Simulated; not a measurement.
# Charge state +1 of Mo_Al in Al2O3 (R-3c)

Aim: the structure, spin and electronic states of Mo_Al in Al2O3 (R-3c) with charge +1. The model is a cell of 80 host atoms with 1 Al taken out and 1 Mo put in.

Method: plane-wave PAW DFT, PBEsol; relaxation and single points of a defect supercell at fixed charge in a uniform background.

### Step 1. Starting point

The cell holds 80 atoms: 31 Al, 1 Mo and 48 O. Its edges and angles: a = 10.278 Å, b = 10.278 Å, c = 10.278 Å, α = 55.3°, β = 55.3°, γ = 55.3°. It derives from Al2O3 (space group R-3c). Nearest the centre at fractional (0.426, 0.426, 0.426): Mo2 at 0.00 Å, O49 at 1.86 Å, O20 at 1.86 Å, O26 at 1.86 Å, O47 at 1.97 Å, O25 at 1.97 Å, O18 at 1.97 Å, Al1 at 2.66 Å. The cell carries charge +1.

Screening for the image-charge correction: ε∞ = (3.29, 3.29, 3.26), ε0 = (9.66, 9.66, 11.75), from a response run on this crystal (DFPT, PBEsol) at that run's own cell.

The cell's shortest repeat is 9.5 Å.

### Step 2. Geometry, PBEsol

Random displacements of about 0.05 Å break the site symmetry at the start, so that the relaxation can reach a distorted minimum if there is one. Forces are taken at one point at (¼, ¼, ¼). The cell holds 1 electron fewer than the neutral one, with a uniform background that keeps it neutral on the whole.

A first try with fixed occupations did not converge (80 cycles in all, 33 s). This run has a Fermi–Dirac width of 0.01 eV.

Contents of qp1.relax_smeared/input.yaml:

```yaml
crystal:
  lattice:
    - [4.77330533, 2.75586912, 8.67524507]
    - [-4.77330533, 2.75586912, 8.67524507]
    - [0.0, -5.51173823, 8.67524507]
  atoms:
    - { symbol: Al, position: [0.3239766, 0.3239766, 0.3239766] }
    - { symbol: Mo, position: [0.4260234, 0.4260234, 0.4260234] }
    - { symbol: Al, position: [0.0739766, 0.0739766, 0.0739766] }
    - { symbol: Al, position: [0.1760234, 0.1760234, 0.1760234] }
    - { symbol: O, position: [0.22208415, 0.02791585, 0.375] }
    - { symbol: O, position: [0.47208415, 0.125, 0.27791585] }
    - { symbol: O, position: [0.02791585, 0.375, 0.22208415] }
    - { symbol: O, position: [0.375, 0.22208415, 0.02791585] }
    - { symbol: O, position: [0.125, 0.27791585, 0.47208415] }
    - { symbol: O, position: [0.27791585, 0.47208415, 0.125] }
    - { symbol: Al, position: [0.3239766, 0.3239766, 0.8239766] }
    - { symbol: Al, position: [0.4260234, 0.4260234, 0.9260234] }
    - { symbol: Al, position: [0.0739766, 0.0739766, 0.5739766] }
    - { symbol: Al, position: [0.1760234, 0.1760234, 0.6760234] }
    - { symbol: O, position: [0.22208415, 0.02791585, 0.875] }
    - { symbol: O, position: [0.47208415, 0.125, 0.77791585] }
    - { symbol: O, position: [0.02791585, 0.375, 0.72208415] }
    - { symbol: O, position: [0.375, 0.22208415, 0.52791585] }
    - { symbol: O, position: [0.125, 0.27791585, 0.97208415] }
    - { symbol: O, position: [0.27791585, 0.47208415, 0.625] }
    - { symbol: Al, position: [0.3239766, 0.8239766, 0.3239766] }
    - { symbol: Al, position: [0.4260234, 0.9260234, 0.4260234] }
    - { symbol: Al, position: [0.0739766, 0.5739766, 0.0739766] }
    - { symbol: Al, position: [0.1760234, 0.6760234, 0.1760234] }
    - { symbol: O, position: [0.22208415, 0.52791585, 0.375] }
    - { symbol: O, position: [0.47208415, 0.625, 0.27791585] }
    - { symbol: O, position: [0.02791585, 0.875, 0.22208415] }
    - { symbol: O, position: [0.375, 0.72208415, 0.02791585] }
    - { symbol: O, position: [0.125, 0.77791585, 0.47208415] }
    - { symbol: O, position: [0.27791585, 0.97208415, 0.125] }
    - { symbol: Al, position: [0.3239766, 0.8239766, 0.8239766] }
    - { symbol: Al, position: [0.4260234, 0.9260234, 0.9260234] }
    - { symbol: Al, position: [0.0739766, 0.5739766, 0.5739766] }
    - { symbol: Al, position: [0.1760234, 0.6760234, 0.6760234] }
    - { symbol: O, position: [0.22208415, 0.52791585, 0.875] }
    - { symbol: O, position: [0.47208415, 0.625, 0.77791585] }
    - { symbol: O, position: [0.02791585, 0.875, 0.72208415] }
    - { symbol: O, position: [0.375, 0.72208415, 0.52791585] }
    - { symbol: O, position: [0.125, 0.77791585, 0.97208415] }
    - { symbol: O, position: [0.27791585, 0.97208415, 0.625] }
    - { symbol: Al, position: [0.8239766, 0.3239766, 0.3239766] }
    - { symbol: Al, position: [0.9260234, 0.4260234, 0.4260234] }
    - { symbol: Al, position: [0.5739766, 0.0739766, 0.0739766] }
    - { symbol: Al, position: [0.6760234, 0.1760234, 0.1760234] }
    - { symbol: O, position: [0.72208415, 0.02791585, 0.375] }
    - { symbol: O, position: [0.97208415, 0.125, 0.27791585] }
    - { symbol: O, position: [0.52791585, 0.375, 0.22208415] }
    - { symbol: O, position: [0.875, 0.22208415, 0.02791585] }
    - { symbol: O, position: [0.625, 0.27791585, 0.47208415] }
    - { symbol: O, position: [0.77791585, 0.47208415, 0.125] }
    - { symbol: Al, position: [0.8239766, 0.3239766, 0.8239766] }
    - { symbol: Al, position: [0.9260234, 0.4260234, 0.9260234] }
    - { symbol: Al, position: [0.5739766, 0.0739766, 0.5739766] }
    - { symbol: Al, position: [0.6760234, 0.1760234, 0.6760234] }
    - { symbol: O, position: [0.72208415, 0.02791585, 0.875] }
    - { symbol: O, position: [0.97208415, 0.125, 0.77791585] }
    - { symbol: O, position: [0.52791585, 0.375, 0.72208415] }
    - { symbol: O, position: [0.875, 0.22208415, 0.52791585] }
    - { symbol: O, position: [0.625, 0.27791585, 0.97208415] }
    - { symbol: O, position: [0.77791585, 0.47208415, 0.625] }
    - { symbol: Al, position: [0.8239766, 0.8239766, 0.3239766] }
    - { symbol: Al, position: [0.9260234, 0.9260234, 0.4260234] }
    - { symbol: Al, position: [0.5739766, 0.5739766, 0.0739766] }
    - { symbol: Al, position: [0.6760234, 0.6760234, 0.1760234] }
    - { symbol: O, position: [0.72208415, 0.52791585, 0.375] }
    - { symbol: O, position: [0.97208415, 0.625, 0.27791585] }
    - { symbol: O, position: [0.52791585, 0.875, 0.22208415] }
    - { symbol: O, position: [0.875, 0.72208415, 0.02791585] }
    - { symbol: O, position: [0.625, 0.77791585, 0.47208415] }
    - { symbol: O, position: [0.77791585, 0.97208415, 0.125] }
    - { symbol: Al, position: [0.8239766, 0.8239766, 0.8239766] }
    - { symbol: Al, position: [0.9260234, 0.9260234, 0.9260234] }
    - { symbol: Al, position: [0.5739766, 0.5739766, 0.5739766] }
    - { symbol: Al, position: [0.6760234, 0.6760234, 0.6760234] }
    - { symbol: O, position: [0.72208415, 0.52791585, 0.875] }
    - { symbol: O, position: [0.97208415, 0.625, 0.77791585] }
    - { symbol: O, position: [0.52791585, 0.875, 0.72208415] }
    - { symbol: O, position: [0.875, 0.72208415, 0.52791585] }
    - { symbol: O, position: [0.625, 0.77791585, 0.97208415] }
    - { symbol: O, position: [0.77791585, 0.97208415, 0.625] }
  host:
    repeats: [2, 2, 2]
    atoms:
      - { symbol: Al, position: [0.6479532, 0.6479532, 0.6479532] }
      - { symbol: Al, position: [0.8520468, 0.8520468, 0.8520468] }
      # ... 8 more atoms of the perfect host
total_charge: 1
basis:
  ecutwfc: 420
  xc_grid: 2
hamiltonian:
  xc: pbesol
  pseudopotentials: { kind: paw, paw: { folder: soft_1 }, xc_functional: pbe }
kpoints:
  mp_grid: { grid: [1, 1, 1], shift: [0.25, 0.25, 0.25] }
scf:
  occupations: { method: fermi_dirac, width: 0.01 }
  max_iter: 80
output:
  forces: true
  charged_corrections:
    epsilon: [3.29, 3.29, 3.26]
    static_epsilon: [9.66, 9.66, 11.75]
    defect_position: [0.426023, 0.426023, 0.426023]
relax:
  f_tol: 0.02
  max_steps: 80
  random_displacement: { amplitude: 0.05, seed: 1576 }
checkpoint:
  write: "../qp1.relax_smeared.run"
  compress: false
  write_wavefunctions: true
  write_every: 100000
```

Started as:

```sh
$ dft run input.yaml --threads 4 --pin off --max-ram 15073MiB --backend cpu --events-out ev --progress --plain --runs-dir out
```

Numbers of over 12 decimals in the logs are rounded to 6 here.

Output:

```text
[... repeated set-up lines and file paths are left out, and long positions are rounded to six places ...]
Engine: dft, aarch64-unknown-linux-gnu
Pseudopotentials: kind: paw
Pseudopotential: Al, paw, valence charge 3, recommended cutoff 420 eV (normal), soft_1/Al.paw
Pseudopotential: Mo, paw, valence charge 14, recommended cutoff 420 eV (normal), soft_1/Mo.paw
Pseudopotential: O, paw, valence charge 6, recommended cutoff 420 eV (normal), soft_1/O.paw
Functional definition: PBEsol
  exchange = pbesol_x
  correlation = pbesol_c
Crystal: 80 atoms, lattice volume = 684.717 Å³
Basis set: ecut = 420 eV, 13355 PW (Γ), exchange–correlation on 144×144×144 points (8 copies of the dense FFT grid, shifted against one another)
Bands: 277, of which v1, the nominal top of the filled ones, is band 197 counted from 1 (196 counted from 0)
Symmetry: 1 space group operations
k-points: 1
Non-local potential: Al, projectors of the file, l = 0: 2, l = 1: 2, l = 2: 1
Non-local potential: Mo, projectors of the file, l = 0: 3, l = 1: 2, l = 2: 2, l = 3: 1
Non-local potential: O, projectors of the file, l = 0: 2, l = 1: 2, l = 2: 1
PAW form: soft (Blöchl's): semilocal exchange-correlation on the pseudo side does not see the compensation charge
PAW frozen core: Al, regenerated for the run's functional, and the local potential with it (the file was generated under x = pbe(κ = 0.804, μ = 0.219515), c = pbe(β = 0.066725))
PAW frozen core: Mo, regenerated for the run's functional, and the local potential with it (the file was generated under x = pbe(κ = 0.804, μ = 0.219515), c = pbe(β = 0.066725))
PAW frozen core: O, regenerated for the run's functional, and the local potential with it (the file was generated under x = pbe(κ = 0.804, μ = 0.219515), c = pbe(β = 0.066725))
PAW one-centre angular grid: Al, 110 points (default); XC on 64 Gauss nodes
PAW one-centre angular grid: Mo, 590 points (default); XC on 64 Gauss nodes
PAW one-centre angular grid: O, 110 points (default); XC on 64 Gauss nodes
Initial density: superposition of atomic densities (chi_scale 0.1, normalization cell, long waves kept (reshape's long-wave potential 0.21 eV rms))
Initial wavefunctions: pseudopotential atomic-orbital guess
Functional: x = pbesol(κ = 0.804, μ = 0.123457), c = pbesol(β = 0.046)
SCF iter   1: F=—  HF=-48233.159992 eV  |F-HF|=—  |Δ(HF+E_count)|=         —  Δρ=1.23e-1  dr2=9.74e1  ethr=3.10e-3  ⟨swp⟩=6.0  Hψ=1168  notcnv=0  defer=55
preconditioner: auto → Resta (q_TF=auto, 2.488 Å⁻¹)  ε∞=3.4  [insulator: Δε(μ)=0.057 eV  Ē_g=17.912 eV  σ=0.010 eV  W_gap=0.89  n_scr=174 (ndim 8)  ℏωp=27.9 eV  f_vac=0.000  D(μ)=20.54/eV (n_scr^D=144)  ε∞_Penn≈3.4]
SCF iter   2: F=—  HF=-48209.209579 eV  |F-HF|=—  |Δ(HF+E_count)|=    2.40e1  Δρ=5.09e-2  dr2=1.50e1  ethr=3.10e-3  ⟨swp⟩=2.0  Hψ=516  notcnv=0  defer=74
SCF iter   3: F=—  HF=-48206.245341 eV  |F-HF|=—  |Δ(HF+E_count)|=    2.96e0  Δρ=3.35e-2  dr2=3.74e0  ethr=3.10e-3  ⟨swp⟩=3.0  Hψ=407  notcnv=0  defer=74
SCF iter   4: F=—  HF=-48205.345838 eV  |F-HF|=—  |Δ(HF+E_count)|=   9.00e-1  Δρ=2.69e-2  dr2=2.22e0  ethr=9.48e-4  ⟨swp⟩=2.0  Hψ=522  notcnv=0  defer=74
SCF iter   5: F=—  HF=-48205.444859 eV  |F-HF|=—  |Δ(HF+E_count)|=   9.90e-2  Δρ=1.72e-2  dr2=9.30e-1  ethr=5.63e-4  ⟨swp⟩=3.0  Hψ=411  notcnv=0  defer=74
SCF iter   6: F=—  HF=-48205.408079 eV  |F-HF|=—  |Δ(HF+E_count)|=   3.68e-2  Δρ=2.30e-2  dr2=1.56e0  ethr=2.36e-4  ⟨swp⟩=2.0  Hψ=404  notcnv=0  defer=74
SCF iter   7: F=—  HF=-48205.304692 eV  |F-HF|=—  |Δ(HF+E_count)|=   1.03e-1  Δρ=1.89e-2  dr2=1.14e0  ethr=2.36e-4  ⟨swp⟩=2.0  Hψ=406  notcnv=0  defer=74
SCF iter   8: F=—  HF=-48205.242730 eV  |F-HF|=—  |Δ(HF+E_count)|=   6.20e-2  Δρ=1.74e-2  dr2=9.80e-1  ethr=2.36e-4  ⟨swp⟩=1.0  Hψ=203  notcnv=0  defer=74
SCF iter   9: F=—  HF=-48205.172937 eV  |F-HF|=—  |Δ(HF+E_count)|=   6.98e-2  Δρ=9.49e-3  dr2=2.91e-1  ethr=2.36e-4  ⟨swp⟩=2.0  Hψ=320  notcnv=0  defer=74
SCF iter  10: F=—  HF=-48205.153298 eV  |F-HF|=—  |Δ(HF+E_count)|=   1.96e-2  Δρ=1.06e-2  dr2=3.37e-1  ethr=7.40e-5  ⟨swp⟩=2.0  Hψ=208  notcnv=0  defer=74
SCF iter  11: F=—  HF=-48205.160239 eV  |F-HF|=—  |Δ(HF+E_count)|=   6.94e-3  Δρ=1.40e-2  dr2=5.78e-1  ethr=7.40e-5  ⟨swp⟩=2.0  Hψ=405  notcnv=0  defer=74
SCF iter  12: F=—  HF=-48205.142652 eV  |F-HF|=—  |Δ(HF+E_count)|=   1.76e-2  Δρ=6.03e-3  dr2=1.24e-1  ethr=7.40e-5  ⟨swp⟩=2.0  Hψ=206  notcnv=0  defer=74
SCF iter  13: F=—  HF=-48205.145829 eV  |F-HF|=—  |Δ(HF+E_count)|=   3.18e-3  Δρ=6.57e-3  dr2=1.45e-1  ethr=3.15e-5  ⟨swp⟩=1.0  Hψ=203  notcnv=0  defer=74
SCF iter  14: F=—  HF=-48205.140594 eV  |F-HF|=—  |Δ(HF+E_count)|=   5.23e-3  Δρ=4.67e-3  dr2=7.42e-2  ethr=3.15e-5  ⟨swp⟩=1.0  Hψ=203  notcnv=0  defer=74
SCF iter  15: F=—  HF=-48205.146798 eV  |F-HF|=—  |Δ(HF+E_count)|=   6.20e-3  Δρ=5.95e-3  dr2=1.15e-1  ethr=1.88e-5  ⟨swp⟩=1.0  Hψ=203  notcnv=0  defer=74
SCF iter  16: F=—  HF=-48205.146927 eV  |F-HF|=—  |Δ(HF+E_count)|=   1.29e-4  Δρ=5.34e-3  dr2=9.01e-2  ethr=1.88e-5  ⟨swp⟩=1.0  Hψ=203  notcnv=0  defer=74
SCF iter  17: F=—  HF=-48205.140835 eV  |F-HF|=—  |Δ(HF+E_count)|=   6.09e-3  Δρ=3.88e-3  dr2=4.82e-2  ethr=1.88e-5  ⟨swp⟩=1.0  Hψ=203  notcnv=0  defer=74
SCF iter  18: F=—  HF=-48205.142619 eV  |F-HF|=—  |Δ(HF+E_count)|=   1.78e-3  Δρ=4.52e-3  dr2=6.49e-2  ethr=1.22e-5  ⟨swp⟩=1.0  Hψ=203  notcnv=0  defer=74
SCF iter  19: F=—  HF=-48205.140341 eV  |F-HF|=—  |Δ(HF+E_count)|=   2.28e-3  Δρ=3.67e-3  dr2=4.29e-2  ethr=1.22e-5  ⟨swp⟩=1.0  Hψ=203  notcnv=0  defer=74
SCF iter  20: F=—  HF=-48205.138009 eV  |F-HF|=—  |Δ(HF+E_count)|=   2.33e-3  Δρ=1.16e-3  dr2=3.88e-3  ethr=1.09e-5  ⟨swp⟩=2.0  Hψ=206  notcnv=0  defer=74
SCF iter  21: F=—  HF=-48205.138371 eV  |F-HF|=—  |Δ(HF+E_count)|=   3.62e-4  Δρ=2.55e-4  dr2=1.97e-4  ethr=9.84e-7  ⟨swp⟩=1.0  Hψ=203  notcnv=0  defer=74
SCF iter  22: F=—  HF=-48205.138411 eV  |F-HF|=—  |Δ(HF+E_count)|=   4.07e-5  Δρ=6.63e-4  dr2=1.56e-3  ethr=5.00e-8  ⟨swp⟩=2.0  Hψ=399  notcnv=0  defer=74
SCF iter  23: F=—  HF=-48205.138687 eV  |F-HF|=—  |Δ(HF+E_count)|=   2.75e-4  Δρ=1.82e-3  dr2=9.69e-3  ethr=5.00e-8  ⟨swp⟩=2.0  Hψ=402  notcnv=0  defer=74  recentre
SCF iter  24: F=—  HF=-48205.138504 eV  |F-HF|=—  |Δ(HF+E_count)|=   1.83e-4  Δρ=1.28e-3  dr2=4.97e-3  ethr=5.00e-8  ⟨swp⟩=2.0  Hψ=402  notcnv=0  defer=74
SCF iter  25: F=—  HF=-48205.138349 eV  |F-HF|=—  |Δ(HF+E_count)|=   1.55e-4  Δρ=4.97e-4  dr2=7.27e-4  ethr=5.00e-8  ⟨swp⟩=2.0  Hψ=402  notcnv=0  defer=74
SCF iter  26: F=—  HF=-48205.138338 eV  |F-HF|=—  |Δ(HF+E_count)|=   1.12e-5  Δρ=3.25e-4  dr2=3.16e-4  ethr=5.00e-8  ⟨swp⟩=1.0  Hψ=277  notcnv=0  defer=74
[...]
[... the SCF cycles and remarks between the steps are left out from here to the last step ...]
relax step   2: F+E_penalty+E_count = -48207.38872752 eV  Δ(F+E_penalty+E_count) = -2.250e0 eV  max|allowed force component| = 1.052e0 eV/Å  Δτ_max = 0.0946 Å  (16 SCF iters, dr2 threshold 1.00e-4 eV, accepted)
relax step   3: F+E_penalty+E_count = -48208.09296418 eV  Δ(F+E_penalty+E_count) = -7.042e-1 eV  max|allowed force component| = 3.348e-1 eV/Å  Δτ_max = 0.0637 Å  (17 SCF iters, dr2 threshold 6.92e-5 eV, accepted)
relax step   4: F+E_penalty+E_count = -48208.10558163 eV  Δ(F+E_penalty+E_count) = -1.262e-2 eV  max|allowed force component| = 6.701e-2 eV/Å  Δτ_max = 0.0177 Å  (15 SCF iters, dr2 threshold 1.14e-5 eV, accepted)
SCF iter   1: F=—  HF=-48208.106269 eV  |F-HF|=—  |Δ(HF+E_count)|=         —  Δρ=1.46e-3  dr2=7.15e-3  ethr=4.21e-5  ⟨swp⟩=4.0  Hψ=455  notcnv=0  defer=74
SCF iter   2: F=—  HF=-48208.110989 eV  |F-HF|=—  |Δ(HF+E_count)|=   4.72e-3  Δρ=6.85e-3  dr2=1.46e-1  ethr=1.81e-6  ⟨swp⟩=2.0  Hψ=521  notcnv=0  defer=74
SCF iter   3: F=—  HF=-48208.106048 eV  |F-HF|=—  |Δ(HF+E_count)|=   4.94e-3  Δρ=7.38e-4  dr2=1.84e-3  ethr=1.81e-6  ⟨swp⟩=2.0  Hψ=405  notcnv=0  defer=74
SCF iter   4: F=—  HF=-48208.106141 eV  |F-HF|=—  |Δ(HF+E_count)|=   9.32e-5  Δρ=1.39e-3  dr2=5.96e-3  ethr=4.68e-7  ⟨swp⟩=1.0  Hψ=203  notcnv=0  defer=74  recentre
SCF iter   5: F=—  HF=-48208.105990 eV  |F-HF|=—  |Δ(HF+E_count)|=   1.51e-4  Δρ=7.70e-4  dr2=1.85e-3  ethr=4.68e-7  ⟨swp⟩=1.0  Hψ=203  notcnv=0  defer=74
SCF iter   6: F=—  HF=-48208.105936 eV  |F-HF|=—  |Δ(HF+E_count)|=   5.37e-5  Δρ=1.62e-4  dr2=1.37e-4  ethr=4.68e-7  ⟨swp⟩=1.0  Hψ=203  notcnv=0  defer=74
SCF iter   7: F=—  HF=-48208.106074 eV  |F-HF|=—  |Δ(HF+E_count)|=   1.37e-4  Δρ=1.15e-3  dr2=3.93e-3  ethr=3.47e-8  ⟨swp⟩=2.0  Hψ=402  notcnv=0  defer=74
SCF iter   8: F=—  HF=-48208.105953 eV  |F-HF|=—  |Δ(HF+E_count)|=   1.21e-4  Δρ=2.01e-4  dr2=1.53e-4  ethr=3.47e-8  ⟨swp⟩=2.0  Hψ=401  notcnv=0  defer=74
SCF iter   9: F=—  HF=-48208.105944 eV  |F-HF|=—  |Δ(HF+E_count)|=   8.79e-6  Δρ=3.70e-5  dr2=1.76e-5  ethr=3.47e-8  ⟨swp⟩=1.0  Hψ=203  notcnv=0  defer=74
SCF iter  10: F=—  HF=-48208.106438 eV  |F-HF|=—  |Δ(HF+E_count)|=   4.94e-4  Δρ=1.55e-4  dr2=7.45e-5  ethr=4.47e-9  ⟨swp⟩=2.0  Hψ=293  notcnv=0  defer=74
SCF iter  11: F=—  HF=-48208.106451 eV  |F-HF|=—  |Δ(HF+E_count)|=   1.32e-5  Δρ=4.18e-4  dr2=5.43e-4  ethr=4.47e-9  ⟨swp⟩=2.0  Hψ=402  notcnv=0  defer=74  recentre
SCF iter  12: F=—  HF=-48208.106435 eV  |F-HF|=—  |Δ(HF+E_count)|=   1.59e-5  Δρ=2.28e-5  dr2=2.06e-6  ethr=4.47e-9  ⟨swp⟩=2.0  Hψ=402  notcnv=0  defer=74
SCF iter  13: F=—  HF=-48208.106435 eV  |F-HF|=—  |Δ(HF+E_count)|=   5.30e-8  Δρ=2.45e-5  dr2=2.41e-6  ethr=5.22e-10  ⟨swp⟩=1.0  Hψ=203  notcnv=0  defer=74
SCF iter  14: F=—  HF=-48208.106435 eV  |F-HF|=—  |Δ(HF+E_count)|=   2.12e-8  Δρ=3.98e-5  dr2=4.97e-6  ethr=5.22e-10  ⟨swp⟩=1.0  Hψ=203  notcnv=0  defer=74
SCF iter  15: F=—  HF=-48208.106435 eV  |F-HF|=—  |Δ(HF+E_count)|=   1.29e-7  Δρ=1.05e-5  dr2=5.87e-7  ethr=5.22e-10  ⟨swp⟩=1.0  Hψ=203  notcnv=0  defer=74
SCF iter  16: F=—  HF=-48208.106435 eV  |F-HF|=—  |Δ(HF+E_count)|=   5.01e-8  Δρ=5.92e-6  dr2=2.29e-7  ethr=1.49e-10  ⟨swp⟩=1.0  Hψ=203  notcnv=0  defer=74
SCF iter  17: F=—  HF=-48208.106435 eV  |F-HF|=—  |Δ(HF+E_count)|=   2.39e-8  Δρ=3.86e-6  dr2=1.07e-7  ethr=5.82e-11  ⟨swp⟩=2.0  Hψ=204  notcnv=0  defer=74
SCF iter  18: F=-48208.106435 eV  HF=-48208.106435 eV  |F-HF|=7.42e-8  |Δ(HF+E_count)|=   5.36e-9  Δρ=4.28e-6  dr2=9.94e-8  ethr=2.54e-11  ⟨swp⟩=3.0  Hψ=483  notcnv=0
SCF 5 converged in 18 iterations: F = -48208.106435 eV  dr2 = 9.94e-8
relax step   5: F+E_penalty+E_count = -48208.10643478 eV  Δ(F+E_penalty+E_count) = -8.531e-4 eV  max|allowed force component| = 1.798e-2 eV/Å  Δτ_max = 0.0043 Å  (18 SCF iters, accepted)
NSCF: frozen V_eff on 1 k-points
the band table was solved once a step of the walk had ended and its energy, with any forces and stress, was formed, with the checks that follow a solve (1322 applications of the Hamiltonian). They found nothing against the state; [...]
SCF converged after 18 iterations
Free energy (F): -48208.106435 eV
Harris-Foulkes:  -48208.106435 eV  (|F-HF|=7.42e-8)
Internal energy: -48208.071513 eV  (E = F + TS)
E sigma→0 (E₀):  -48208.088974 eV
Entropy (-TS):   -0.034922 eV (-0.437 meV/atom)
Fermi energy:    10.972424 eV
--- Per-component energies (eV) ---
  E_band       = 322.126085
  E_kinetic    = 9478.859603
  E_local      = -17198.906806  (includes V_loc(G=0)·N_el)
  E_nonlocal   = 2967.591514
  E_hartree    = 6523.070360
  E_xc         = -4806.772002
  E_vxc        = -5589.900509  (∫ρ·V_xc dr)
  E_paw        = -24875.549264  (= ΣΔE_a)
  E_vpaw       = -2381.697444  (= ΣTr[D̂ρ^β])
  E_aug_tail   = 0.038036  (compensation charges beyond the density's cutoff)
  E_ewald      = -20298.899386
  E_core_change = 2.496431  (= ΣΔE_core)
  E_smearing   = -0.034922  (= −TS)
  E_closure    = -0.000000  (closes the sum)
  E_deformation_potential = 18.851580  (in the stress; not in F)
  Σ components = -48208.106435   (vs F -48208.106435, Δ=0.00e0)
--- Forces (eV/Å), atoms counted from 1 ---
  atom   1  Al     0.00110806     0.00010467     0.01798267
  atom   2  Mo     0.00126410     0.00138694    -0.00285497
  [... 15 atoms left out ...]
  atom  18  O      0.00720148    -0.01346589    -0.00733193
  [... 1 atom left out ...]
  atom  20  O     -0.00256567    -0.00311190     0.00792575
  [... 4 atoms left out ...]
  atom  25  O     -0.01366111     0.00239939    -0.00698827
  atom  26  O     -0.00191247     0.00228252     0.00595729
  [... 20 atoms left out ...]
  atom  47  O      0.00879676     0.01238908    -0.00724098
  [... 1 atom left out ...]
  atom  49  O      0.00040359     0.00045648     0.00573173
  [... 3 atoms left out ...]
  atom  53  Al    -0.00010818     0.00147070    -0.00025965
  [... 9 atoms left out ...]
  atom  63  Al     0.00025478    -0.00028825     0.00056748
  [... 17 atoms left out ...]
  max |Σ_I F_I| component: 3.49e-5 eV/Å
--- Charged-cell corrections in eV (Makov–Payne, q = +1.000 e, ε = [9.660, 9.660, 11.750]) ---
  F (periodic)     = -48208.106435  (uncorrected; the corrections below are reported, never added to it)
  E_corr1          = +0.228800  (monopole, q²α_M/2ε̄L, of the cell on which ε is isotropic)
  F Makov-Payne    = -48207.877635  (F + E_corr1; no measured alignment; for a localised charge, not one spread in a band: unchecked)
  no potential alignment in this run, which stands beside a crystal: run the host's input off dft write-host-input, and read the two finished runs by dft place-levels (neither reads a slab, a wire or a sheet, whose cell leaves a vacuum)
--- Band table (eV) ---
  k-point 0: bands = ["-51.6524", "-26.0272", "-25.8798", "-25.8771", [... 269 left out ...] "20.6705", "20.7464", "20.8570", "20.8625"]
--- Relaxed structure (5 steps of the walk, 5 accepted, 0 SCFs on fresh bases) ---
  F+E_penalty+E_count = -48208.10643478 eV   max|allowed force component| = 1.798e-2 eV/Å
  atoms:
    - { symbol: Al, position: [0.319968, 0.320984, 0.320180] }
    - { symbol: Mo, position: [0.425479, 0.426474, 0.425730] }
    [... 15 atoms left out ...]
    - { symbol: O, position: [0.376456, 0.213998, 0.529122] }
    [... 1 atom left out ...]
    - { symbol: O, position: [0.270200, 0.472441, 0.636208] }
    [... 4 atoms left out ...]
    - { symbol: O, position: [0.212986, 0.529907, 0.376656] }
    - { symbol: O, position: [0.471537, 0.636954, 0.270383] }
    [... 20 atoms left out ...]
    - { symbol: O, position: [0.528904, 0.377433, 0.213236] }
    [... 1 atom left out ...]
    - { symbol: O, position: [0.636029, 0.271121, 0.471725] }
    [... 3 atoms left out ...]
    - { symbol: Al, position: [0.577731, 0.065494, 0.577990] }
    [... 9 atoms left out ...]
    - { symbol: Al, position: [0.577789, 0.578693, 0.064720] }
    [... 17 atoms left out ...]
```

Wall time 68 s (4 threads of Arm Neoverse V2, shared host); peak memory 1.4 GiB; 4.3 min of CPU time.

(Part 1 of 2 ends here.)

[Logs are printed without paths, hosts, clocks, repeated set-up lines and the standing remarks that a program may print on its own settings, such as how far it seeks lower states.]

[Hosts, paths, dates, database ids (printed as entryN), source tags and the programs' standing remarks are cut or masked in the printed files.]

[A defect's name tells the site on which it was built; relaxed atoms can leave that site.]

[For some hosts the program warned that the k-mesh of the response run may be too coarse for force constants and the static dielectric constant; such warnings are not shown here.]
